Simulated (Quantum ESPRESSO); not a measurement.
# The (100) face of rock-salt TaN (12-atom slab): surface electronic structure, part 2 of 2

Wanted: the bands by layer, the work function or ionisation potential, and valence spectra of the (100) face of rock-salt TaN (12-atom slab). Spin–orbit coupling is left out of the bands unless a step names it.

Quantum ESPRESSO 7.5; DFT, PBEsol, plane waves, ultrasoft GBRV pseudopotentials, scalar-relativistic.

So far, work function, upper face (eV): step 4 (planar potential and vacuum level) 3.19.

### 6. Bands by layer

The bands are solved at chosen points on the fixed potential, and their plane-wave coefficients give each state's share by layer.

Contents of bands.in:

```
&control
  calculation = 'bands'
  prefix = 'pes'
  outdir = './tmp'
  pseudo_dir = './pp'
  verbosity = 'high'
/
&system
  ibrav = 0
  nat = 12
  ntyp = 3
  ecutwfc = 40.0
  ecutrho = 200.0
  occupations = 'smearing'
  nbnd = 66
  smearing = 'fd'
  degauss = 0.00147
  nspin = 2
  starting_magnetization(2) = -0.046
  starting_magnetization(3) = 0.046
/
&electrons
  conv_thr = 7.2e-08
  mixing_beta = 0.3
  electron_maxstep = 120
  mixing_mode = 'local-TF'
  diago_full_acc = .true.
/
ATOMIC_SPECIES
N 14.0070 n_pbesol_v1.2.uspp.F.UPF
Ta 180.9479 ta_pbesol_v1.uspp.F.UPF
Ta1 180.9479 ta_pbesol_v1.uspp.F.UPF
CELL_PARAMETERS angstrom
 3.081571400 0.000000000 0.000000000
 -3.081571400 3.081571400 0.000000000
 0.000000000 0.000000000 23.895000740
ATOMIC_POSITIONS crystal
N 1.000000000 1.000000000 0.738442950
Ta 1.000000000 0.500000000 0.723554070
N 1.000000000 0.500000000 0.636682740
Ta 1.000000000 1.000000000 0.640500460
N 1.000000000 1.000000000 0.545595310
Ta 1.000000000 0.500000000 0.545595310
N 1.000000000 0.500000000 0.454404690
Ta 1.000000000 1.000000000 0.454404690
N 1.000000000 1.000000000 0.363317240
Ta 1.000000000 0.500000000 0.359499550
Ta1 1.000000000 1.000000000 0.276445920
N 1.000000000 0.500000000 0.261557060
K_POINTS crystal
30
 0.50000000 0.00000000 0.00000000 1
 0.45000000 0.00000000 0.00000000 1
 0.40000000 0.00000000 0.00000000 1
 0.35000000 0.00000000 0.00000000 1
 0.30000000 0.00000000 0.00000000 1
 0.25000000 0.00000000 0.00000000 1
 ! [... 22 more points ...]
 0.07142857 0.07142857 0.00000000 1
 0.03571429 0.03571429 0.00000000 1
```

Launch:

```sh
$ OMP_NUM_THREADS=1 mpirun -n 4 pw.x -nk 4 -in bands.in > bands.out
```

Wall time 2.6 min (4 MPI ranks of Arm Neoverse V2, shared host); 11 min of CPU time.

A(k,E), total, spin up over k along the path and E. Zero: Fermi level.

Ten even steps from '0' (0.1 eV⁻¹) to '9' (9.2 eV⁻¹), each cell a mean:
```
223443100225899655446441003369
113555321214887664335443121268
222554443315644332213623342365
000253355334663110002523543456
000154323232222110001342323322
000033222133222201001242221432
000223322334102210122333223330
121212322343001122111123224410
111002333330000112111023333200
001002333330000101221133332200
001011222110000010111122221000
111101222210000011121112222000
321000146300000000100002552000
320010043200000000100002441000
222100245310000001100003542000
444323579520000023221135883100
764455577652111234222346775411
664334654644332233333345446333
344334622452333344544355225433
666655410263222456665553004532
655544211247444666656542113664
232232222124777432244332221357
```
Columns: k along the path (Å⁻¹) from 0 to 5.76 (not evenly spaced); rows upwards: E (eV) from -7.7 to 2.26.

A(k,E), total, spin dn over k along the path and E. Zero: Fermi level.

Values in eV⁻¹, 12 rows by 16 columns, each cell a mean:
```
2.3 3.7 4.6 2.2 1.2 2.5 6.6 8.6 5.8 4.4 4.4 4.6 2.5 1.3 2.8 7.4
2.0 2.7 4.8 3.9 4.3 2.6 5.7 4.8 3.0 2.1 1.8 4.6 3.4 4.0 3.0 5.7
0.4 0.8 4.0 3.1 3.1 3.1 3.1 3.0 1.6 0.8 0.9 3.6 3.0 3.0 3.2 3.1
0.5 1.4 2.4 2.9 2.4 3.2 2.5 1.5 2.0 1.3 1.7 2.7 2.8 2.5 3.5 2.0
1.8 1.6 1.2 3.0 2.8 3.4 0.7 0.4 1.5 1.8 1.4 1.1 3.1 2.9 3.1 0.5
0.6 1.1 1.1 2.7 2.7 1.9 0.2 0.2 1.0 1.2 1.8 1.5 2.6 2.6 1.6 0.2
2.1 1.5 0.9 2.2 3.8 1.4 0.2 0.1 0.8 1.3 1.3 1.0 2.3 3.7 1.0 0.1
2.5 1.2 0.9 1.9 4.2 1.2 0.2 0.2 0.5 1.2 0.5 0.4 2.4 3.9 0.9 0.2
4.6 3.7 3.0 5.1 7.4 3.2 0.6 0.5 1.8 3.0 2.0 2.2 5.1 7.1 2.5 0.5
5.6 3.8 3.7 5.4 4.8 4.9 3.1 2.5 2.9 3.5 2.8 3.7 5.4 4.9 4.5 2.9
5.2 5.3 5.0 3.8 1.3 4.6 3.1 3.1 4.4 5.4 5.3 4.7 3.5 1.6 4.6 3.0
3.9 3.7 3.5 2.3 1.8 3.1 5.8 5.7 4.9 3.8 4.7 4.3 2.3 1.9 3.6 5.8
```
Columns: k along the path (Å⁻¹) from 0 to 5.76 (not evenly spaced); rows upwards: E (eV) from -7.7 to 2.26.

A(k,E), top over k along the path and E. Zero: Fermi level.

Ten even steps from '0' (0.09 eV⁻¹) to '9' (5.99 eV⁻¹), each cell a mean:
```
333452100225999655446541002379
113555321224897664334443122268
222555443316654332213624442365
000254355334553110002533543355
000154323233222110001353333322
000024322144332201001242222433
000223333334202210121223334331
111212422443001122111124225420
111002333430000112111033333200
001002243330000101221133442200
011011223110000010121122221000
121101233210000011121113322000
331000157300000000100002761000
420010143300000001100002441000
222201343410000012100014444000
655434668530000134332246774200
985666678673112445323566886621
665335554646444343444455556454
244345532443444444554354235344
545664310263223455554542013522
654433211236333554555532113453
122222211124555432244331112355
```
Columns: k along the path (Å⁻¹) from 0 to 5.76 (not evenly spaced); rows upwards: E (eV) from -7.7 to 2.26.

A(k,E), middle over k along the path and E. Zero: Fermi level.

Ten even steps from '0' (0.07 eV⁻¹) to '9' (7.22 eV⁻¹), each cell a mean:
```
113543200134588654334341003347
113443211113776554335432111157
332444333214534332213422331254
000232344334674210002423442457
000133222222222110001322222222
000032111113101101101221111221
001122111124001210122331111320
122212211131000121111112112300
211001222330000011001022233200
001001222220000101110022222100
001001211110000000110011111000
011001221200000000111112111000
221000122200000000000001221000
110000033100000000000001330000
001100146200000001000001650000
111101279400000001000003981000
221112365510000001000025664000
543222643630000012101135346100
344223621451000133433345125410
877556400263212456675453004531
755665211158556877667651112775
232232122124999432233322221369
```
Columns: k along the path (Å⁻¹) from 0 to 5.76 (not evenly spaced); rows upwards: E (eV) from -7.7 to 2.26.

Peaks of A(k,E) at the labelled points: for each region the eleven nearest the zero at most, each over 6 % of that point's highest, and the highest may be left out; weight and spread sum the levels within three half widths or 0.3 eV, so near peaks share levels. Peaks of the spectral function, the first 40 of 108 rows:

```tsv
point	weight on	E (eV)	A (1/eV)	weight near the peak	rms spread of levels (eV)
(½,0)	total	-6.8	18.42	16	0.167
(½,0)	total	-5.74	15.43	12	0.239
(½,0)	total	-5.06	16.42	12	0.119
(½,0)	total	-3.96	8.034	8	0.281
(½,0)	total	-3.4	7.641	8	0.281
(½,0)	total	-1.38	6.687	4	0
(½,0)	total	1.2	7.023	4	0
(½,0)	total	2.02	7.337	4	0
(½,0)	top	-6.86	4.909	4.081	0.153
(½,0)	top	-5.72	4.929	4.161	0.249
(½,0)	top	-5.06	7.254	5.41	0.117
(½,0)	top	-3.96	3.459	3.048	0.277
(½,0)	top	-3.4	2.513	3.048	0.277
(½,0)	top	-1.38	1.774	1.046	0
(½,0)	top	1.2	1.688	0.913	0
(½,0)	top	2.02	2.767	1.56	0
(½,0)	middle	-6.74	9.095	7.838	0.173
(½,0)	middle	-5.74	5.589	3.678	0.183
(½,0)	middle	-3.94	1.126	1.904	0.229
(½,0)	middle	-3.4	2.615	1.904	0.229
(½,0)	middle	-1.38	3.139	1.908	0
(½,0)	middle	1.2	3.647	2.175	0
(½,0)	middle	2.02	1.803	0.88	0
Γ	total	-7.52	4.582	4	0.152
Γ	total	-7.28	4.653	4	0.152
Γ	total	-4.92	21.79	22	0.261
Γ	total	-4.22	10.41	10	0.247
Γ	total	-3.34	16.41	10	0.052
Γ	total	-2.46	6.02	4	0.153
Γ	total	-2.18	6.339	8	0.303
Γ	total	-1.78	8.12	6	0.195
Γ	total	-0.8	7.635	4	0
Γ	total	-0.14	5.633	6	0.255
Γ	total	0.82	14.36	12	0.257
Γ	top	-7.26	1.6	1.04	0.118
Γ	top	-4.98	7.512	6.927	0.237
Γ	top	-3.32	7.192	4.377	0.038
Γ	top	-2.46	2.536	1.659	0.152
Γ	top	-2.2	2.34	2.872	0.313
Γ	top	-1.78	2.605	1.923	0.199
```

States with weight above 0.08 nearest the zero at (½,0) of the zone, within the window kept, -7.9 to 2.3 eV (levels that the program groups as degenerate share a row):

```tsv
E (eV)	weight, total	weight, top	weight, middle	spin
-3.96	2.00	0.90	0.20	down
-3.96	2.00	0.90	0.20	up
-3.39	2.00	0.62	0.75	down
-3.39	2.00	0.62	0.75	up
-1.38	2.00	0.52	0.95	down
-1.38	2.00	0.52	0.95	up
1.19	2.00	0.46	1.09	down
1.19	2.00	0.46	1.09	up
2.03	2.00	0.78	0.44	down
2.03	2.00	0.78	0.44	up
```

States with weight above 0.08 nearest the zero at (0,½) of the zone, within the window kept, -7.9 to 2.3 eV (levels that the program groups as degenerate share a row):

```tsv
E (eV)	weight, total	weight, top	weight, middle	spin
-0.08	2.00	0.93	0.14	down
-0.08	2.00	0.93	0.14	up
0.70	2.00	0.44	1.13	down
0.70	2.00	0.44	1.13	up
0.73	2.00	0.52	0.97	down
0.73	2.00	0.52	0.97	up
1.32	2.00	0.92	0.15	down
1.32	2.00	0.92	0.15	up
1.71	2.00	0.62	0.76	down
1.71	2.00	0.62	0.76	up
```

States with weight above 0.08 nearest the zero at (½,½) of the zone, within the window kept, -7.9 to 2.3 eV (levels that the program groups as degenerate share a row):

```tsv
E (eV)	weight, total	weight, top	weight, middle	spin
-0.08	2.00	0.93	0.14	down
-0.08	2.00	0.93	0.14	up
0.70	2.00	0.44	1.13	down
0.70	2.00	0.44	1.13	up
0.73	2.00	0.52	0.97	down
0.73	2.00	0.52	0.97	up
1.32	2.00	0.92	0.15	down
1.32	2.00	0.92	0.15	up
1.71	2.00	0.62	0.76	down
1.71	2.00	0.62	0.76	up
```

### 7. What came out

- work function: 3.19 eV
- Ta 5d centre of the filled part above −10 eV, from the plotted curve, layer 3: -4.70 eV
- Ta 5d centre of the filled part above −10 eV, from the plotted curve, middle: -4.70 eV
- Ta 5d centre of the filled part above −10 eV, from the plotted curve, layer 1: -4.24 eV

**Reading.** The Fermi level of the (100) face of rock-salt TaN (12-atom slab) lies 3.19 eV below the vacuum. Only the strongest levels a point were stored, too few to count surface states. At 21.2 eV the valence spectrum has its highest listed peaks within 10.8 eV at 0.8 eV (Ta 5d) and 6.9 eV (N 2p). At 1486.7 eV the valence spectrum has its highest listed peaks within 13 eV at 0.8 eV (Ta 5d) and 6.9 eV (Ta 5d). The shell named is the one with most of the intensity, cross sections included, not always the one with most states there. Spin–orbit coupling is left out, which matters for the heavy atoms here. The slab's own atoms span 11.4 Å, so bulk bands appear as a few quantum-well levels, and states of the two faces can mix.

[Logs are printed without paths, hosts, clocks, repeated set-up lines and the standing remarks that a program may print on its own settings, such as how far it seeks lower states.]

[Hosts, paths, dates, database ids (printed as entryN), source tags and the programs' standing remarks are cut or masked in the printed files.]

[Maps of the electrostatic potential energy from the unnamed code leave out the sawtooth potential of an applied field or a dipole correction, so their vacuum need not be flat; work functions include it.]
